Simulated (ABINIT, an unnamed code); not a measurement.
# RbCl (Fm-3m): zone-centre phonons, part 2 of 2

Aim: the zone-centre modes of RbCl (Fm-3m).

ABINIT 10.8.3; DFT LDA, scalar-relativistic, plane waves, PseudoDojo norm-conserving pseudopotentials.

So far. Step 5 (Zone-centre response): The acoustic modes at Γ come out as far as 0.4 cm⁻¹ from zero, where they should vanish, a small numerical error; the Born charges miss their sum rule by 9.5e-4 e, which is good. The relaxed cell has a = 6.378 Å (conventional setting).

The database entry behind the starting cell differs from later determinations by our own check (about 0.5 % short), so it need not match the best structure at ambient conditions.

## (6) Zone-centre analysis

anaddb reads the merged derivatives, imposes the acoustic sum rule and charge neutrality, and adds the LO-TO term along chosen directions.

The input, anaddb.abi:

```
ddb_filepath "gamma_DDB"
output_file "anaddb.abo"
outdata_prefix "anaddb"
asr 1
chneut 1
enunit 2
eivec 1
nph1l 1
qph1l 0.0 0.0 0.0 1.0
dieflag 1
nph2l 3
qph2l 
    1.0 0.0 0.0 0.0
    0.0 0.0 1.0 0.0
    1.0 1.0 1.0 0.0
```

The input, mrgddb.in:

```
gamma_DDB
merged
2
dfpt_gammao_DS2_DDB
gso_DDB
```

Started as:

```console
$ mrgddb < mrgddb.in > mrgddb.log
$ OMP_NUM_THREADS=1 anaddb anaddb.abi > anaddb.log
```

anaddb.abo, the main output file:

```text
[banners, grids, parts of the stress and lines that vanish by symmetry left out]
-outvars_anaddb: echo values of input variables ----------------------

 Flags :
[...]
Dielectric Tensor and Effective Charges
[...]
Effective charge tensors after
[...]
Phonon wavevector (reduced coordinates) :  0.00000  0.00000  0.00000
 Phonon energies in Hartree :
[...]
Phonon energies in meV     :
-  0.000000E+00  0.000000E+00  0.000000E+00  1.635560E+01  1.635560E+01
-  1.635560E+01
 Phonon frequencies in cm-1    :
-  0.000000E+00  0.000000E+00  0.000000E+00  1.319168E+02  1.319168E+02
-  1.319168E+02
 Phonon frequencies in Thz     :
-  0.000000E+00  0.000000E+00  0.000000E+00  3.954767E+00  3.954767E+00
-  3.954767E+00
 Phonon energies in Kelvin  :
-  0.000000E+00  0.000000E+00  0.000000E+00  1.897989E+02  1.897989E+02
-  1.897989E+02
[...]
-  1  0.00000000E+00  0.00000000E+00  2.12995298E-03
-     0.00000000E+00  0.00000000E+00  0.00000000E+00
-  2  0.00000000E+00  0.00000000E+00  2.12995239E-03
-     0.00000000E+00  0.00000000E+00  0.00000000E+00
[...]
-  1  0.00000000E+00  2.12995298E-03  0.00000000E+00
-     0.00000000E+00  0.00000000E+00  0.00000000E+00
-  2  0.00000000E+00  2.12995239E-03  0.00000000E+00
-     0.00000000E+00  0.00000000E+00  0.00000000E+00
[...]
-  1  2.12995299E-03  0.00000000E+00  0.00000000E+00
-     0.00000000E+00  0.00000000E+00  0.00000000E+00
-  2  2.12995239E-03  0.00000000E+00  0.00000000E+00
-     0.00000000E+00  0.00000000E+00  0.00000000E+00
[...]
-  1  0.00000000E+00  0.00000000E+00 -1.37180787E-03
-     0.00000000E+00  0.00000000E+00  0.00000000E+00
-  2  0.00000000E+00 -1.36252503E-07  3.30709463E-03
-     0.00000000E+00  0.00000000E+00  0.00000000E+00
[...]
-  1  0.00000000E+00  1.37180787E-03  0.00000000E+00
-     0.00000000E+00  0.00000000E+00  0.00000000E+00
-  2  0.00000000E+00 -3.30709463E-03 -1.36252592E-07
-     0.00000000E+00  0.00000000E+00  0.00000000E+00
[...]
-  1  1.37180788E-03  0.00000000E+00  0.00000000E+00
-     0.00000000E+00  0.00000000E+00  0.00000000E+00
-  2 -3.30709463E-03  0.00000000E+00  0.00000000E+00
-     0.00000000E+00  0.00000000E+00  0.00000000E+00
[...]
-     1         -0.000000     0.000000     0.000000     0.000000
-     2          0.000000     0.000000    -0.000000     0.000000
-     3          0.000000    -0.000000    -0.000000     0.000000
-     4          0.000003     0.000062    -1.513220     1.513220
-     5          0.000019     1.513220     0.000062     1.513220
-     6          1.513220    -0.000019     0.000003     1.513220
[...]
-   1     Real    0.0000E+00  0.0000E+00  0.0000E+00  0.0000E+00  0.0000E+00  0.0000E+00  0.0000E+00
[...]
-   2     Real    0.0000E+00  0.0000E+00  0.0000E+00  0.0000E+00  0.0000E+00  0.0000E+00  0.0000E+00
[...]
-   3     Real    0.0000E+00  0.0000E+00  0.0000E+00  0.0000E+00  0.0000E+00  0.0000E+00  0.0000E+00
[...]
-   4     Real    0.0000E+00  4.9825E-14  2.9353E-05  0.0000E+00 -6.2701E-11 -1.2093E-09  2.9353E-05
[...]
-   5     Real    0.0000E+00  2.9353E-05  4.9825E-14  3.6900E-10  1.5203E-14  1.2093E-09  2.9353E-05
[...]
-   6     Real    2.9353E-05  0.0000E+00  0.0000E+00 -3.6900E-10  6.2685E-11  0.0000E+00  2.9353E-05
[...]
Phonon at Gamma, with non-analyticity in the
[...]
Phonon energies in Hartree :
[...]
Phonon energies in meV     :
-  0.000000E+00  0.000000E+00  0.000000E+00  1.635560E+01  1.635560E+01
-  2.270015E+01
 Phonon frequencies in cm-1    :
-  0.000000E+00  0.000000E+00  0.000000E+00  1.319168E+02  1.319168E+02
-  1.830890E+02
 Phonon frequencies in Thz     :
-  0.000000E+00  0.000000E+00  0.000000E+00  3.954767E+00  3.954767E+00
-  5.488872E+00
 Phonon energies in Kelvin  :
-  0.000000E+00  0.000000E+00  0.000000E+00  1.897989E+02  1.897989E+02
-  2.634243E+02
[...]
-  1  0.00000000E+00  0.00000000E+00  2.12995298E-03
-     0.00000000E+00  0.00000000E+00  0.00000000E+00
-  2  0.00000000E+00  0.00000000E+00  2.12995239E-03
-     0.00000000E+00  0.00000000E+00  0.00000000E+00
[...]
Phonon at Gamma, with non-analyticity in the
[...]
Phonon energies in Hartree :
[...]
Phonon energies in meV     :
-  0.000000E+00  0.000000E+00  0.000000E+00  1.635560E+01  1.635560E+01
-  2.270015E+01
 Phonon frequencies in cm-1    :
-  0.000000E+00  0.000000E+00  0.000000E+00  1.319168E+02  1.319168E+02
-  1.830890E+02
 Phonon frequencies in Thz     :
-  0.000000E+00  0.000000E+00  0.000000E+00  3.954767E+00  3.954767E+00
-  5.488872E+00
 Phonon energies in Kelvin  :
-  0.000000E+00  0.000000E+00  0.000000E+00  1.897989E+02  1.897989E+02
-  2.634243E+02
[...]
Phonon at Gamma, with non-analyticity in the
[...]
Phonon energies in Hartree :
[...]
Phonon energies in meV     :
-  0.000000E+00  0.000000E+00  0.000000E+00  1.635560E+01  1.635560E+01
-  2.270015E+01
 Phonon frequencies in cm-1    :
-  0.000000E+00  0.000000E+00  0.000000E+00  1.319168E+02  1.319168E+02
-  1.830890E+02
 Phonon frequencies in Thz     :
-  0.000000E+00  0.000000E+00  0.000000E+00  3.954767E+00  3.954767E+00
-  5.488872E+00
 Phonon energies in Kelvin  :
-  0.000000E+00  0.000000E+00  0.000000E+00  1.897989E+02  1.897989E+02
-  2.634243E+02
[...]
-  1  3.61166099E-07 -2.12995268E-03 -1.02098239E-06
-     0.00000000E+00  0.00000000E+00  0.00000000E+00
-  2  3.61071132E-07 -2.12995219E-03 -1.02107697E-06
-     0.00000000E+00  0.00000000E+00  0.00000000E+00
[...]
-  1  2.12995291E-03  3.60981820E-07  2.68435133E-07
-     0.00000000E+00  0.00000000E+00  0.00000000E+00
-  2  2.12995241E-03  3.61076585E-07  2.68529924E-07
-     0.00000000E+00  0.00000000E+00  0.00000000E+00
[...]
-  1  1.52610363E-04  8.84663591E-04 -1.03727395E-03
-     0.00000000E+00  0.00000000E+00  0.00000000E+00
-  2 -3.67906410E-04 -2.13270842E-03  2.50061483E-03
-     0.00000000E+00  0.00000000E+00  0.00000000E+00
[...]
-  1  1.10963116E-03 -6.86980031E-04 -4.22651128E-04
-     0.00000000E+00  0.00000000E+00  0.00000000E+00
-  2 -2.67505043E-03  1.65614151E-03  1.01890892E-03
-     0.00000000E+00  0.00000000E+00  0.00000000E+00
[...]
Direction                     Dielectric constant
[...]
0.00000   0.00000   1.00000      4.85085281
   1.00000   1.00000   1.00000      4.85085281
-
```

This step gave:

* mean static dielectric constant: 4.851
* highest mode moved by the LO-TO term: 183.1 cm⁻¹

No LO-TO term; unit eigenvectors of the mass-weighted matrix, from anaddb's displacements. Modes at Γ, with each element's share of the kinetic energy:

```tsv
mode	frequency (cm⁻¹)	symmetry	Rb %	Cl %
1	0.0	acoustic	71	29
2	0.0	acoustic	71	29
3	0.0	acoustic	71	29
4	131.9	T1u	29	71
5	131.9	T1u	29	71
6	131.9	T1u	29	71
```

Displacements in mode 4 (131.9 cm⁻¹), the largest set to 1:
```
Rb1  0.00  0.00 -0.41
Cl2  0.00  0.00  1.00
```

Trace of the oscillator strength, degenerate modes summed. Lines of the infrared spectrum (strongest = 100):

```tsv
position (cm⁻¹)	lines merged	IR intensity, relative
132	3	100
```

Static dielectric tensor (ions relaxed, fixed cell):

```
4.85 0.00 0.00
0.00 4.85 0.00
0.00 0.00 4.85
```

The rule moves no optical mode by more than 0.1 cm⁻¹.

## (7) A second program

The same cell, potentials and cutoff go through another code, on another k mesh. Its k mesh is centred on Γ.

This step: DFT LDA, scalar-relativistic, plane waves, PseudoDojo norm-conserving pseudopotentials (unnamed code).

The input, input.yaml:

```yaml
crystal:
  lattice:
    - [0.0, 3.1889781737, 3.1889781737]
    - [3.1889781737, 0.0, 3.1889781737]
    - [3.1889781737, 3.1889781737, 0.0]
  atoms:
    - { symbol: Rb, position: [0.0, 0.0, 0.0] }
    - { symbol: Cl, position: [0.5, 0.5, 0.5] }
kpoints:
  mp_grid: { grid: [6, 6, 6] }
hamiltonian:
  xc: lda
  pseudopotentials: { kind: nc, accuracy: standard }
scf:
  occupations: { method: fixed }
output:
  eigenvalues: true
basis:
  ecutwfc: 653.073
phonons:
  method: dfpt
  dielectric: true
  rigid_motions: translations
```

Started as:

```console
$ dft run input.yaml --threads 2 --pin off --max-ram 4096MiB --backend cpu --events-out ev --progress --plain --runs-dir out
```

The log of the run:

```text
Warning: basis.ecutwfc = 653.073 eV is below the records' recommended 761.918815 eV, and the density's cutoff is lower with it unless basis.ecutrho_ratio is high enough to keep the records' density cutoff: compare with a run at a higher cutoff
Engine: dft, x86_64-unknown-linux-gnu
Pseudopotentials: kind: nc
Pseudopotential: Rb, nc, valence charge 9, recommended cutoff 571.439111 eV (normal), Rb.nc.paw (PseudoDojo's, or run here from an input of PseudoDojo's; its table is named by hamiltonian.pseudopotentials.accuracy)
Pseudopotential: Cl, nc, valence charge 7, recommended cutoff 761.918815 eV (normal), Cl.nc.paw (PseudoDojo's, or run here from an input of PseudoDojo's; its table is named by hamiltonian.pseudopotentials.accuracy)
Functional definition: SPW92
  exchange = slater_x
  correlation = pw_c
Crystal: 2 atoms, lattice volume = 64.861 Å³
Basis set: ecut = 653.073 eV, 2445 PW (Γ), exchange–correlation on 80×80×80 points (8 copies of the dense FFT grid, shifted against one another)
Bands: 12, of which v1, the nominal top of the filled ones, is band 8 counted from 1 (7 counted from 0)
Symmetry: 48 space group operations
k-points: 30 of 216 (irreducible under 8 space group operations, time reversal used)
Non-local potential: Rb, projectors of the file, l = 0: 2, l = 1: 2, l = 2: 2
Non-local potential: Cl, projectors of the file, l = 0: 2, l = 1: 2, l = 2: 2
Initial density: superposition of atomic densities (chi_scale 0.1, normalization cell, long waves kept (reshape's long-wave potential 0.00 eV rms))
Initial wavefunctions: pseudopotential atomic-orbital guess
Functional: x = slater, c = lda
SCF iter   1: F=—  HF=-1188.617316 eV  |F-HF|=—  |Δ(HF+E_count)|=         —  Δρ=4.04e-2  dr2=1.86e0  ethr=3.10e-3  ⟨swp⟩=5.2  Hψ=2115  notcnv=0  defer=32
preconditioner: auto → none  [insulator: Δε(μ)=3.696 eV  Ē_g=13.573 eV  n_scr=14 (ndim 8)  ℏωp=17.3 eV  f_vac=0.000  ε∞_Penn≈2.6]
SCF iter   2: F=—  HF=-1187.877760 eV  |F-HF|=—  |Δ(HF+E_count)|=   7.40e-1  Δρ=1.12e-2  dr2=1.28e-1  ethr=3.10e-3  ⟨swp⟩=3.0  Hψ=1053  notcnv=0  defer=40
SCF iter   3: F=—  HF=-1187.843309 eV  |F-HF|=—  |Δ(HF+E_count)|=   3.45e-2  Δρ=3.71e-3  dr2=1.17e-2  ethr=8.00e-4  ⟨swp⟩=2.0  Hψ=544  notcnv=0  defer=58
SCF iter   4: F=—  HF=-1187.842560 eV  |F-HF|=—  |Δ(HF+E_count)|=   7.49e-4  Δρ=1.00e-3  dr2=7.38e-4  ethr=7.30e-5  ⟨swp⟩=2.3  Hψ=647  notcnv=0  defer=58
SCF iter   5: F=—  HF=-1187.842706 eV  |F-HF|=—  |Δ(HF+E_count)|=   1.46e-4  Δρ=7.31e-5  dr2=3.40e-6  ethr=4.61e-6  ⟨swp⟩=2.8  Hψ=629  notcnv=0  defer=58
SCF iter   6: F=—  HF=-1187.842707 eV  |F-HF|=—  |Δ(HF+E_count)|=   1.56e-6  Δρ=1.03e-5  dr2=3.22e-8  ethr=2.13e-8  ⟨swp⟩=2.5  Hψ=585  notcnv=0  defer=45
SCF iter   7: F=—  HF=-1187.842708 eV  |F-HF|=—  |Δ(HF+E_count)|=   6.06e-8  Δρ=1.14e-6  dr2=7.88e-10  ethr=2.01e-10  ⟨swp⟩=2.8  Hψ=595  notcnv=0  defer=17
SCF iter   8: F=-1187.842708 eV  HF=-1187.842708 eV  |F-HF|=8.64e-12  |Δ(HF+E_count)|=  2.77e-10  Δρ=1.85e-7  dr2=1.27e-11  ethr=1.00e-12  ⟨swp⟩=10.7  Hψ=2853  notcnv=0
SCF 1 converged in 8 iterations: F = -1187.842708 eV  dr2 = 1.27e-11
NSCF: frozen V_eff on 2 k-points
DFPT response loops at Γ: preconditioner auto → none (the input reference at scf.mixing.eps_inf says where Resta's filter doesn't serve); β = 0.50; Broyden in place of MSR1
SCF converged after 8 iterations
Free energy (F): -1187.842708 eV
Harris-Foulkes:  -1187.842708 eV  (|F-HF|=8.64e-12)
Internal energy: -1187.842708 eV  (E = F + TS)
E sigma→0 (E₀):  -1187.842708 eV
Fermi energy:    1.445368 eV
--- Per-component energies (eV) ---
  E_band       = -97.419605
  E_kinetic    = 350.937390
  E_local      = -626.244594  (includes V_loc(G=0)·N_el)
  E_nonlocal   = 28.966733
  E_hartree    = 200.172264
  E_xc         = -313.837761
  E_vxc        = -251.423605  (∫ρ·V_xc dr)
  E_ewald      = -827.836739
  E_smearing   = -0.000000  (= −TS)
  E_closure    = 0.000000  (closes the sum)
  Σ components = -1187.842708   (vs F -1187.842708, Δ=0.00e0)
--- Band table (eV; the first three rows and the last of 30) ---
  k-point 0: bands = [... 4 lower, -6.2609, 1.4454, 1.4454, 1.4454, 6.2925, 9.1900, 9.1900, 9.1900]
  k-point 1: bands = [... 4 lower, -6.2470, 1.1131, 1.3240, 1.3240, 6.9989, 9.0006, 9.5731, 9.5731]
  k-point 2: bands = [... 4 lower, -6.2200, 0.5815, 1.0984, 1.0984, 8.4160, 9.0720, 10.6429, 10.6429]
  k-point 29: bands = [... 4 lower, -6.2805, 0.9913, 1.1566, 1.2637, 8.0025, 9.9027, 10.3769, 11.4472]
--- Phonons (Γ-DFPT): 2 representative perturbations + reference, on 30 of 216 k-points (Σ response iterations 6) ---
  k mesh reduced under 8 symmetry operations, with k and −k counted as one. Each operation leaves every solved perturbation unchanged. A smaller set is not considered because the run solves the response to a homogeneous field
  ASR residual: 4.682e-4 → 0.000e0 eV/Å²; symmetrization residual: 1.707e-6 eV/Å²
  ASR residual per site (eV/Å²): 3.34e-5 4.68e-4
  Γ frequencies (cm⁻¹): 0.00 0.00 0.00 131.90 131.90 131.90
  ε∞ (high-frequency dielectric tensor):
        2.519591    -0.000000    -0.000000
       -0.000000     2.519591    -0.000000
        0.000000     0.000000     2.519591
  ε⁰ (static dielectric tensor: ions relaxed, cell fixed):
        4.853175    -0.000000    -0.000000
       -0.000000     4.853175    -0.000000
        0.000000    -0.000000     4.853175
  ε⁰ − ε∞ (ionic part):
        2.333584    -0.000000     0.000000
       -0.000000     2.333584    -0.000000
        0.000000    -0.000000     2.333584
  softest optical mode at Γ: 131.90 cm⁻¹; the repairs (sum rule, projections) moved no ω² at Γ by more than (1.92 cm⁻¹)²
  Born effective charges Z* (e; rows j = field, columns β = displacement):
    site 0:
         1.15802   -0.00000    0.00000
         0.00000    1.15802    0.00000
         0.00000   -0.00000    1.15802
    site 1:
        -1.15802    0.00000    0.00000
         0.00000   -1.15802   -0.00000
         0.00000    0.00000   -1.15802
  Z* charge neutrality: 9.123e-6 e pre-enforcement
  k-mesh period / interband length: 27.1 Å / 1.26 Å = 21.48 at k = (0.0000, 0.0000, 0.0000), direct gap 4.847 eV — 14 or more, which is no proof of convergence
  optical modes at Γ without the LO–TO term, one row a degenerate level:
      ω (cm⁻¹)  modes    IR ((D/Å)²/amu)
        131.90      3             3.7042
  optical modes at Γ + LO–TO along q̂ = [1.0000, 0.0000, 0.0000]:
      ω (cm⁻¹)  modes    IR ((D/Å)²/amu)
        131.90      2             2.4694
        183.07      1             1.2347
  optical modes at Γ + LO–TO along q̂ = [0.0000, 1.0000, 0.0000]:
      ω (cm⁻¹)  modes    IR ((D/Å)²/amu)
        131.90      2             2.4694
        183.07      1             1.2347
  optical modes at Γ + LO–TO along q̂ = [0.0000, 0.0000, 1.0000]:
      ω (cm⁻¹)  modes    IR ((D/Å)²/amu)
        131.90      2             2.4694
        183.07      1             1.2347
```

Run time: 17 s. Hardware: 2 threads; peak memory 0.46 GiB; 28 s of CPU time.

This step gave:

```
sum-rule residual before enforcement    : 4.68e-4 eV/Å²
miss of the charge sum rule             : 9.12e-6 e
mean high-frequency dielectric constant : 2.520
mean static dielectric constant         : 4.853
```

Transverse modes. Infrared lines, with heights relative to the strongest:

```tsv
position (cm⁻¹)	label	IR intensity ((D/Å)²/amu), degenerate modes summed, relative
132	T1u	100
```

## (8) The two compared: ABINIT PseudoDojo and the unnamed code, PseudoDojo

Numbers from this step:

- root-mean-square difference: 0.02 cm⁻¹
- largest difference: 0.02 cm⁻¹

Frequencies side by side, by row:

```tsv
q (reciprocal lattice)	mode	ABINIT PseudoDojo (cm⁻¹)	unnamed code, PseudoDojo (cm⁻¹)
0 0 0	1	0	0
0 0 0	2	0	0
0 0 0	3	0	0
0 0 0	4	131.9	131.9
0 0 0	5	131.9	131.9
0 0 0	6	131.9	131.9
```

The two runs side by side. Further quantities:

```tsv
quantity	ABINIT PseudoDojo	unnamed code, PseudoDojo
mean ε∞	2.518	2.52
largest Born charge in size (e; the first before, the second after the charge sum rule)	1.158	1.158
summed IR intensity ((D/Å)²/amu)	3.704	3.704
```

At the zone centre the largest difference (acoustic modes at Γ apart) is 0.02 % of the highest mode.

## (9) Summary of results

```json
{
 "space group after relaxation": "Fm-3m",
 "volume per atom": "32.4 Å³",
 "highest optical zone-centre mode (no LO-TO term)": "131.9 cm⁻¹",
 "highest mode moved by the LO-TO term": "183.1 cm⁻¹",
 "mean high-frequency dielectric constant": "2.52",
 "largest Born charge in size (third of the trace)": "1.16 e",
 "mean static dielectric constant": "4.85",
 "imaginary optical modes at the zone centre (no q mesh in this session)": "none",
 "largest difference from the unnamed code, PseudoDojo": "0.02 cm⁻¹"
}
```

At the LDA level the optical modes of RbCl (Fm-3m) at the zone centre (no LO-TO term) lie at 132 cm⁻¹. Along the directions run, the highest mode that the macroscopic field moves lies at 183 cm⁻¹. Lattice motion raises the mean dielectric constant from 2.518 to 4.851. The Born charge of Rb is 1.158 e against a formal charge of +1, somewhat above it. The Lyddane-Sachs-Teller relation holds: (ωLO/ωTO)² is 1.93 and ε₀/ε∞ is 1.93. ABINIT PseudoDojo and the unnamed code, PseudoDojo agree to 0.02 cm⁻¹ (0.02 % of the highest mode compared) on all solved modes but the acoustic ones at Γ, without the LO-TO term. These are harmonic frequencies at zero temperature: anharmonic shifts and linewidths and thermal expansion are left out. The unnamed code warns that the cutoff lies 14 % under the one recommended for these files; agreement at one cutoff is not convergence.

[Host names and launcher messages were left out of these logs when they were recorded.]

[Logs are printed without paths, hosts, clocks, repeated set-up lines and the standing remarks that a program may print on its own settings, such as how far it seeks lower states.]

[Hosts, paths, dates, database ids (printed as entryN), source tags and the programs' standing remarks are cut or masked in the printed files.]
